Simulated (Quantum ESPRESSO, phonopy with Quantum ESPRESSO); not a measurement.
# TePb (Fm-3m): phonons against volume, part 6 of 8

Which modes of TePb drive its thermal expansion?

Quantum ESPRESSO 7.5; DFT LDA, scalar-relativistic, plane waves, GBRV ultrasoft pseudopotentials.

So far. Step 5 (Zone-centre response): The Born charges sum to zero within 0.069 e; the rest is removed before use. Acoustic frequencies in this log differ from zero by the error of the sum rule, which ph.x does not impose. Step 6 (A displaced supercell, k-mesh 4×4×4): At this level the gap is 0.53 eV on the k-mesh of the self-consistent run, which can miss the band edges.

### 8. Lattice dynamics at this volume, k-mesh 8×8×8, supercell k mesh 4×4×4

This step: DFT LDA, scalar-relativistic, plane waves, GBRV ultrasoft pseudopotentials (phonopy with Quantum ESPRESSO 4.10.0 / 7.5).

It took 16 min on 4 threads of Arm Neoverse V1, shared host; 59 min of CPU time.

This step gave:

| Item | Value |
| --- | --- |
| point group | m-3m |
| highest frequency on the path or at a solved wavevector | 110.9 cm⁻¹ |
| Debye temperature (second moment) | 140 K |
| lowest frequency on the path | 0 cm⁻¹ |
| zero-point energy | 0.02678 eV/cell |
| Γ frequencies | 0, 0, 0, 42.89, 42.89, 42.89 cm⁻¹ (negative: imaginary) |

Phonopy, LO-TO term from ph.x's tensors. The phonon branches at the labelled points (cm⁻¹):

```csv
point,branch 1,branch 2,branch 3,branch 4,branch 5,branch 6
Γ,0,0,0,43,43,106
halfway,41,41,62,76,76,95
X,25,25,33,77,77,85
halfway,30,37,37,80,81,87
U,40,46,57,87,88,93
jump to K,40,46,57,87,88,93
halfway,46,50,69,82,85,106
Γ,0,0,0,43,43,106
halfway,46,46,62,76,76,110
L,60,60,93,101,101,110
halfway,51,54,77,94,97,100
W,45,45,55,85,92,92
halfway,36,40,42,81,84,89
X,25,25,33,77,77,85
```

The phonon branches as a text plot (rows in cm⁻¹):

```
    109 |                        ****    ************
    104 |****                 ***    ****            *
     99 |    *              **                  *******
     95 |     **          ******               * *   ****
     90 |       **      ********                * ***  *******
     85 |         ****** **     *            ***     *   ********
     81 |       ***    **       *                            ***
     76 |     **   ****     ****            ***       *         *
     72 |                  *     **                    *
     67 |    *                  *
     62 |     ****                         **    *      *
     58 |  **             *      ****          ** ****   *
     53 |    *    *      * *****         **  **      ***  ***
     49 | *                 *****    *     *           **
     44 |*              ****    ***   ***   *           ******
     39 |  ** **** **  ****      ****      *                 **
     35 |    *    *  ** *                **                  ****
     30 |  **      ** **           **                         **
     25 |            **                  **                     *
     21 | *                          *
     16 | *                          *  *
     12 |
      7 |
      2 |*                            **
         Γ           X  U|K            Γ         L        W     X
```

Harmonic. Thermo, by row:

| T (K) | F_vib (meV/atom) | S (J/mol-atom/K) | C_V (J/mol-atom/K) |
| --- | --- | --- | --- |
| 0 | 13.39 | 0 | 0 |
| 50 | 11.14 | 12.36 | 17.51 |
| 100 | 0.78 | 26.57 | 22.67 |
| 150 | -15.58 | 36.03 | 23.89 |
| 200 | -36.14 | 42.98 | 24.34 |
| 250 | -59.87 | 48.43 | 24.55 |
| 300 | -86.17 | 52.92 | 24.67 |
| 350 | -114.6 | 56.73 | 24.74 |
| 400 | -144.9 | 60.04 | 24.79 |
| 450 | -176.8 | 62.96 | 24.82 |
| 500 | -210.1 | 65.57 | 24.84 |
| 550 | -244.7 | 67.94 | 24.86 |
| 600 | -280.5 | 70.11 | 24.87 |
| 650 | -317.3 | 72.1 | 24.88 |
| 700 | -355.2 | 73.94 | 24.89 |
| 750 | -393.9 | 75.66 | 24.89 |
| 800 | -433.6 | 77.27 | 24.9 |
| 850 | -474 | 78.78 | 24.9 |
| 900 | -515.2 | 80.2 | 24.91 |
| 950 | -557.1 | 81.55 | 24.91 |
| 1000 | -599.7 | 82.82 | 24.91 |

Phonopy on the run's constants, 15x15x15 mesh, Gaussian sigma 2.0 cm⁻¹. The modes by wavenumber; read off at these points; values in 1/cm⁻¹/cell:

```
wavenumber (cm⁻¹)       Pb       Te
             -5.0   8.9e-6        0
              0.0   1.1e-4   6.9e-5
              5.0   2.5e-6   2.5e-6
             10.0   1.7e-5   6.7e-6
             15.0  0.00108   5.2e-4
             20.0   6.7e-4   3.2e-4
             25.0  0.00382  0.00108
             30.0  0.00960  0.00227
             35.0   0.0232  0.00447
             40.0   0.0511  0.00729
             45.0    0.102   0.0114
             47.4    0.118   0.0115
             50.0    0.110   0.0103
             55.0   0.0844   0.0101
             60.0   0.0403  0.00853
             65.0   0.0280   0.0122
             70.0   0.0261   0.0140
             75.0   0.0296   0.0188
             80.0   0.0235   0.0474
             85.0   0.0190   0.0801
             90.0   0.0179    0.125
             93.0   0.0151    0.140
             95.0   0.0117    0.128
            100.0  0.00474   0.0619
            105.0  0.00840   0.0396
            110.0  0.00419   0.0168
            115.0   7.0e-5   2.9e-4
            120.0        0        0
```

No LO-TO term. Modes at Γ, with each element's share of the kinetic energy:

```csv
mode,frequency (cm⁻¹),symmetry,Te %,Pb %
1,0.0,T1u,38,62
2,0.0,T1u,38,62
3,0.0,T1u,38,62
4,42.9,T1u,62,38
5,42.9,T1u,62,38
6,42.9,T1u,62,38
```

Displacements in mode 4 (42.9 cm⁻¹), the largest set to 1:
```
Te1  0.00  0.00  1.00
Pb2  0.00  0.00 -0.62
```

No mode is imaginary beyond numerical noise along the path.

The time given is that of the 2 pw.x runs on displaced cells behind this step, not all of which are shown.

### 9. Self-consistent run, volume ratio 1.015

A tight ground state at this cell gives the energy and pressure of this member.

This step: DFT LDA, scalar-relativistic, plane waves, GBRV ultrasoft pseudopotentials (Quantum ESPRESSO 7.5).

System of this step: TePb. It takes space group Fm-3m (No. 225, cubic). Conventional cell: a = 6.405 Å, b = 6.405 Å, c = 6.405 Å, α = 90.00°, β = 90.00°, γ = 90.00°. Nearest to Te lie 6 Pb at 3.20 Å. Nearest to Pb lie 6 Te at 3.20 Å. Farther neighbours and most contacts between anions are not listed.

The input, scf.in:

```
&control
   calculation = 'scf'
   prefix = 'x'
   outdir = './tmp'
   pseudo_dir = './pseudo'
   tprnfor = .true.
   tstress = .true.
/
&system
   ibrav = 0
   nat = 2
   ntyp = 2
   ecutwfc = 40.0
   ecutrho = 240.0
   occupations = 'fixed'
   nbnd = 12
/
&electrons
   conv_thr = 1.0d-12
   mixing_beta = 0.7
   electron_maxstep = 100
/
ATOMIC_SPECIES
 Te    127.6000  Te.upf
 Pb    207.2000  Pb.upf
CELL_PARAMETERS angstrom
     0.000000000    3.202636971    3.202636971
     3.202636971    0.000000000    3.202636971
     3.202636971    3.202636971    0.000000000
ATOMIC_POSITIONS crystal
 Te     0.500000000   0.500000000   0.500000000
 Pb     0.000000000   0.000000000   0.000000000
K_POINTS automatic
 8 8 8 0 0 0
```

On the command line:

```
$ OMP_NUM_THREADS=1 mpirun -n 4 pw.x -nk 4 -in scf.in > scf.out
```

Log:

```text
[banner, memory and clock lines left out]
Program PWSCF v.7.5

     Message from routine setup:
     using ibrav=0 with symmetry is DISCOURAGED, use correct ibrav instead

     G-vector sticks info

     bravais-lattice index     =            0
     lattice parameter (alat)  =       8.5590  a.u.
     unit-cell volume          =     443.3531 (a.u.)^3
     number of atoms/cell      =            2
     number of atomic types    =            2
     number of electrons       =        20.00
[...]
Total force =     0.000000     Total SCF correction =     0.000000

     Computing stress (Cartesian axis) and pressure

     negative rho (up, down):  1.607E-02 0.000E+00
          total   stress  (Ry/bohr**3)                   (kbar)     P=       -7.02
  -0.00004771  -0.00000000  -0.00000000           -7.02       -0.00       -0.00
  -0.00000000  -0.00004771   0.00000000           -0.00       -7.02        0.00
  -0.00000000   0.00000000  -0.00004771           -0.00        0.00       -7.02

     XML data file, charge density, pseudopotentials, collected wavefunctions
[key lines of the parts left out:]
!    total energy              =    -190.62380565 Ry
convergence has been achieved in  15 iterations
```

Elapsed: 11 s, on 4 MPI ranks.

At this level the gap is 0.57 eV on the k-mesh of the self-consistent run, which can miss the band edges.

### 10. Zone-centre response

In a polar crystal the Born charges and ε∞ give the long-range dipole term that a finite supercell misses.

The input, ph.in:

```
phonons
&inputph
   prefix = 'x'
   outdir = './tmp'
   fildyn = 'x.dyn'
   tr2_ph = 1.0d-18
   epsil = .true.
/
0.000000000 0.000000000 0.000000000
```

scf.in is that of step 9.

On the command line:

```
$ OMP_NUM_THREADS=1 mpirun -n 4 ph.x -nk 4 -in ph.in > ph.out
```

Log:

```text
[banner, memory and clock lines left out]
Program PHONON v.7.5

     ./tmp/x.save/

     IMPORTANT: XC functional enforced from input :
     Exchange-correlation= PZ
                           (   1   1   0   0   0   0   0)
     Any further DFT definition will be discarded
     Please, verify this is what you really want

     G-vector sticks info

     Check: negative core charge=   -0.000002

     negative rho (up, down):  1.607E-02 0.000E+00
     Reading collected, re-writing distributed wavefunctions in ./tmp/

     Number and degeneracy of irreps per q-point
[...]
freq (    1) =      -0.160445 [THz] =      -5.351875 [cm-1]
     freq (    2) =      -0.160445 [THz] =      -5.351875 [cm-1]
     freq (    3) =      -0.160445 [THz] =      -5.351875 [cm-1]
     freq (    4) =       1.058083 [THz] =      35.293840 [cm-1]
     freq (    5) =       1.058083 [THz] =      35.293840 [cm-1]
     freq (    6) =       1.058083 [THz] =      35.293840 [cm-1]
 **************************************************************************

     Mode symmetry, O_h (m-3m)  point group:

     freq (   1-   3) =         -5.4  [cm-1]   --> T_1u G_15  G_4- I
     freq (   4-   6) =         35.3  [cm-1]   --> T_1u G_15  G_4- I
```

It took 2.1 min on 4 MPI ranks; 8.4 min of CPU time.

The Born charges sum to zero within 0.059 e; the rest is removed before use. Acoustic frequencies in this log differ from zero by the error of the sum rule, which ph.x does not impose.

### 11. Forces on a displaced cell, k-mesh 4×4×4

One atom (for the harmonic constants) or a pair of atoms (for the cubic ones) is moved by a few hundredths of an ångström; the forces on all atoms give a column of force constants. The threshold is tight because the forces are small.

System of this step: TePb. Symmetry: Imm2, No. 44, orthorhombic system. The conventional cell has a = 9.058 Å, b = 12.811 Å, c = 9.058 Å, α = 90.00°, β = 90.00°, γ = 90.00°. Nearest to Te lie 6 Pb at 3.19 to 3.22 Å. Nearest to Te lie 6 Pb at 3.20 Å. Te has 6 Pb at 3.20 Å nearest. Nearest to Pb lie 6 Te at 3.20 Å. Farther neighbours and most contacts between anions are not listed.

The input, disp-00001.in:

```
&control
   calculation = 'scf'
   prefix = 'x'
   outdir = './tmp'
   pseudo_dir = './pseudo'
   tprnfor = .true.
   disk_io = 'none'
/
&system
   ibrav = 0
   nat = 16
   ntyp = 2
   ecutwfc = 40.0
   ecutrho = 240.0
   occupations = 'fixed'
   nbnd = 82
/
&electrons
   conv_thr = 1.0d-11
   mixing_beta = 0.7
   electron_maxstep = 100
/
ATOMIC_SPECIES
 Te    127.6000  Te.upf
 Pb    207.2000  Pb.upf
CELL_PARAMETERS angstrom
     0.000000000    6.405273942    6.405273942
     6.405273942    0.000000000    6.405273942
     6.405273942    6.405273942    0.000000000
ATOMIC_POSITIONS crystal
 Te     0.252207889   0.250000000   0.250000000
 Te     0.750000000   0.250000000   0.250000000
 Te     0.250000000   0.750000000   0.250000000
 Te     0.750000000   0.750000000   0.250000000
 Te     0.250000000   0.250000000   0.750000000
 Te     0.750000000   0.250000000   0.750000000
 Te     0.250000000   0.750000000   0.750000000
 Te     0.750000000   0.750000000   0.750000000
 Pb     0.000000000   0.000000000   0.000000000
 Pb     0.500000000   0.000000000   0.000000000
 Pb     0.000000000   0.500000000   0.000000000
 Pb     0.500000000   0.500000000   0.000000000
 Pb     0.000000000   0.000000000   0.500000000
 Pb     0.500000000   0.000000000   0.500000000
 Pb     0.000000000   0.500000000   0.500000000
 Pb     0.500000000   0.500000000   0.500000000
K_POINTS automatic
 4 4 4 0 0 0
```

On the command line:

```
$ OMP_NUM_THREADS=1 mpirun -n 2 pw.x -nk 2 -in disp-00001.in > disp-00001.out
```

Log:

```text
[banner, memory and clock lines left out]
Program PWSCF v.7.5

     Message from routine setup:
     using ibrav=0 with symmetry is DISCOURAGED, use correct ibrav instead

     G-vector sticks info

     bravais-lattice index     =            0
     lattice parameter (alat)  =      17.1179  a.u.
     unit-cell volume          =    3546.8247 (a.u.)^3
     number of atoms/cell      =           16
     number of atomic types    =            2
     number of electrons       =       160.00
[...]
atom    1 type  1   force =    -0.00000000   -0.00181751   -0.00181751
     atom    2 type  1   force =     0.00000000    0.00023877    0.00023877
     atom    3 type  1   force =     0.00008165    0.00008047    0.00015704
[...]
atom   15 type  2   force =    -0.00000115   -0.00005011   -0.00005011
     atom   16 type  2   force =    -0.00000011   -0.00004229   -0.00004229

     Total force =     0.002917     Total SCF correction =     0.000004
     Message from routine punch:
     Nothing written, as per user request (disk_io='none')
[key lines of the parts left out:]
!    total energy              =   -1524.99039613 Ry
convergence has been achieved in  19 iterations
```

Elapsed: 17 min, on 2 MPI ranks; 33 min of CPU time.

### 12. Phonons, k-mesh 8×8×8, supercell k mesh 4×4×4

This step: DFT LDA, scalar-relativistic, plane waves, GBRV ultrasoft pseudopotentials (phonopy with Quantum ESPRESSO 4.10.0 / 7.5).

The job ended after 17 min (4 threads; 60 min of CPU time).

No mode is imaginary beyond numerical noise along the path. The highest zone-centre mode (no LO–TO term) moved by -16.6 % for a volume change of +1.5 %.

The time given is that of the 2 pw.x runs on displaced cells behind this step, not all of which are shown.

### 13. Self-consistent run, volume ratio 0.985

A tight ground state at this cell gives the energy and pressure of this member.

This step: DFT LDA, scalar-relativistic, plane waves, GBRV ultrasoft pseudopotentials (Quantum ESPRESSO 7.5).

System of this step: TePb. It takes space group Fm-3m (No. 225, cubic). The conventional cell has a = 6.342 Å, b = 6.342 Å, c = 6.342 Å, α = 90.00°, β = 90.00°, γ = 90.00°. Te has 6 Pb at 3.17 Å nearest. Nearest to Pb lie 6 Te at 3.17 Å. Farther neighbours and most contacts between anions are not listed.

scf.in, as its differences from that of step 10:

```diff
@@ -26,5 +26,5 @@
 CELL_PARAMETERS angstrom
-     0.000000000    3.202636971    3.202636971
-     3.202636971    0.000000000    3.202636971
-     3.202636971    3.202636971    0.000000000
+     0.000000000    3.170767822    3.170767822
+     3.170767822    0.000000000    3.170767822
+     3.170767822    3.170767822    0.000000000
 ATOMIC_POSITIONS crystal
```

On the command line:

```
$ OMP_NUM_THREADS=1 mpirun -n 4 pw.x -nk 4 -in scf.in > scf.out
```

Log:

```text
[banner, memory and clock lines left out]
Program PWSCF v.7.5

     Message from routine setup:
     using ibrav=0 with symmetry is DISCOURAGED, use correct ibrav instead

     G-vector sticks info

     bravais-lattice index     =            0
     lattice parameter (alat)  =       8.4738  a.u.
     unit-cell volume          =     430.2491 (a.u.)^3
     number of atoms/cell      =            2
     number of atomic types    =            2
     number of electrons       =        20.00
[...]
Total force =     0.000000     Total SCF correction =     0.000000

     Computing stress (Cartesian axis) and pressure

     negative rho (up, down):  1.602E-02 0.000E+00
          total   stress  (Ry/bohr**3)                   (kbar)     P=        7.80
   0.00005303   0.00000000  -0.00000000            7.80        0.00       -0.00
   0.00000000   0.00005303   0.00000000            0.00        7.80        0.00
   0.00000000   0.00000000   0.00005303            0.00        0.00        7.80

     XML data file, charge density, pseudopotentials, collected wavefunctions
[key lines of the parts left out:]
!    total energy              =    -190.62377012 Ry
convergence has been achieved in  13 iterations
```

Run time: 8.9 s. Hardware: 4 MPI ranks.

The run ends at a pressure of 0.78 GPa.

### 14. Born charges and dielectric tensor

In a polar crystal the Born charges and ε∞ give the long-range dipole term that a finite supercell misses.

ph.in is that of step 10.

scf.in is that of step 13.

On the command line:

```
$ OMP_NUM_THREADS=1 mpirun -n 4 ph.x -nk 4 -in ph.in > ph.out
```

Log:

```text
[banner, memory and clock lines left out]
Program PHONON v.7.5

     ./tmp/x.save/

     IMPORTANT: XC functional enforced from input :
     Exchange-correlation= PZ
                           (   1   1   0   0   0   0   0)
     Any further DFT definition will be discarded
     Please, verify this is what you really want

     G-vector sticks info

     Check: negative core charge=   -0.000002

     negative rho (up, down):  1.602E-02 0.000E+00
     Reading collected, re-writing distributed wavefunctions in ./tmp/

     Number and degeneracy of irreps per q-point
[...]
freq (    1) =      -0.110170 [THz] =      -3.674887 [cm-1]
     freq (    2) =      -0.110170 [THz] =      -3.674887 [cm-1]
     freq (    3) =      -0.110170 [THz] =      -3.674887 [cm-1]
     freq (    4) =       1.448305 [THz] =      48.310263 [cm-1]
     freq (    5) =       1.448305 [THz] =      48.310263 [cm-1]
     freq (    6) =       1.448305 [THz] =      48.310263 [cm-1]
 **************************************************************************

     Mode symmetry, O_h (m-3m)  point group:

     freq (   1-   3) =         -3.7  [cm-1]   --> T_1u G_15  G_4- I
     freq (   4-   6) =         48.3  [cm-1]   --> T_1u G_15  G_4- I
```

It took 2.1 min on 4 MPI ranks; 8.2 min of CPU time.

ε∞:

```
38.60  0.00  0.00
 0.00 38.60  0.00
 0.00  0.00 38.60
```

The Born charges sum to zero within 0.082 e; the rest is removed before use. Acoustic frequencies in this log differ from zero by the error of the sum rule, which ph.x does not impose.

### 15. Forces on a displaced cell, k-mesh 4×4×4 (run 2)

One atom (for the harmonic constants) or a pair of atoms (for the cubic ones) is moved by a few hundredths of an ångström; the forces on all atoms give a column of force constants. The threshold is tight because the forces are small.

System of this step: TePb. Symmetry: Imm2, No. 44, orthorhombic system. Conventional cell: a = 8.968 Å, b = 12.683 Å, c = 8.968 Å, α = 90.00°, β = 90.00°, γ = 90.00°. Nearest to Te lie 6 Pb at 3.16 to 3.18 Å. Nearest to Te lie 6 Pb at 3.17 Å. Te has 6 Pb at 3.17 Å nearest. Nearest to Pb lie 6 Te at 3.17 Å. Farther neighbours and most contacts between anions are not listed.

disp-00001.in, as its differences from that of step 11:

```diff
@@ -26,7 +26,7 @@
 CELL_PARAMETERS angstrom
-     0.000000000    6.405273942    6.405273942
-     6.405273942    0.000000000    6.405273942
-     6.405273942    6.405273942    0.000000000
+     0.000000000    6.341535645    6.341535645
+     6.341535645    0.000000000    6.341535645
+     6.341535645    6.341535645    0.000000000
 ATOMIC_POSITIONS crystal
- Te     0.252207889   0.250000000   0.250000000
+ Te     0.252230081   0.250000000   0.250000000
  Te     0.750000000   0.250000000   0.250000000
```

On the command line:

```
$ OMP_NUM_THREADS=1 mpirun -n 2 pw.x -nk 2 -in disp-00001.in > disp-00001.out
```

Log:

```text
[banner, memory and clock lines left out]
Program PWSCF v.7.5

     Message from routine setup:
     using ibrav=0 with symmetry is DISCOURAGED, use correct ibrav instead

     G-vector sticks info

     bravais-lattice index     =            0
     lattice parameter (alat)  =      16.9476  a.u.
     unit-cell volume          =    3441.9924 (a.u.)^3
     number of atoms/cell      =           16
     number of atomic types    =            2
     number of electrons       =       160.00
[...]
atom    1 type  1   force =     0.00000000   -0.00206948   -0.00206948
     atom    2 type  1   force =    -0.00000000    0.00024563    0.00024563
     atom    3 type  1   force =     0.00008102    0.00009148    0.00016448
[...]
atom   15 type  2   force =    -0.00000167   -0.00006609   -0.00006609
     atom   16 type  2   force =    -0.00000130   -0.00004797   -0.00004797

     Total force =     0.003303     Total SCF correction =     0.000002
     Message from routine punch:
     Nothing written, as per user request (disk_io='none')
[key lines of the parts left out:]
!    total energy              =   -1524.99010398 Ry
convergence has been achieved in  17 iterations
```

The job ended after 14 min (2 MPI ranks; 28 min of CPU time).

(Continued in part 7 of 8.)

[Logs are printed without paths, hosts, clocks, repeated set-up lines and the standing remarks that a program may print on its own settings, such as how far it seeks lower states.]

[Hosts, paths, dates, database ids (printed as entryN), source tags and the programs' standing remarks are cut or masked in the printed files.]

[A step with changed settings may run another functional than the one named; its input shows which.]

[Pressures of single members of a volume series are the stress at the run's cutoff; with an incomplete basis they can lie off −dE/dV of the same runs, and they are not shown converged.]
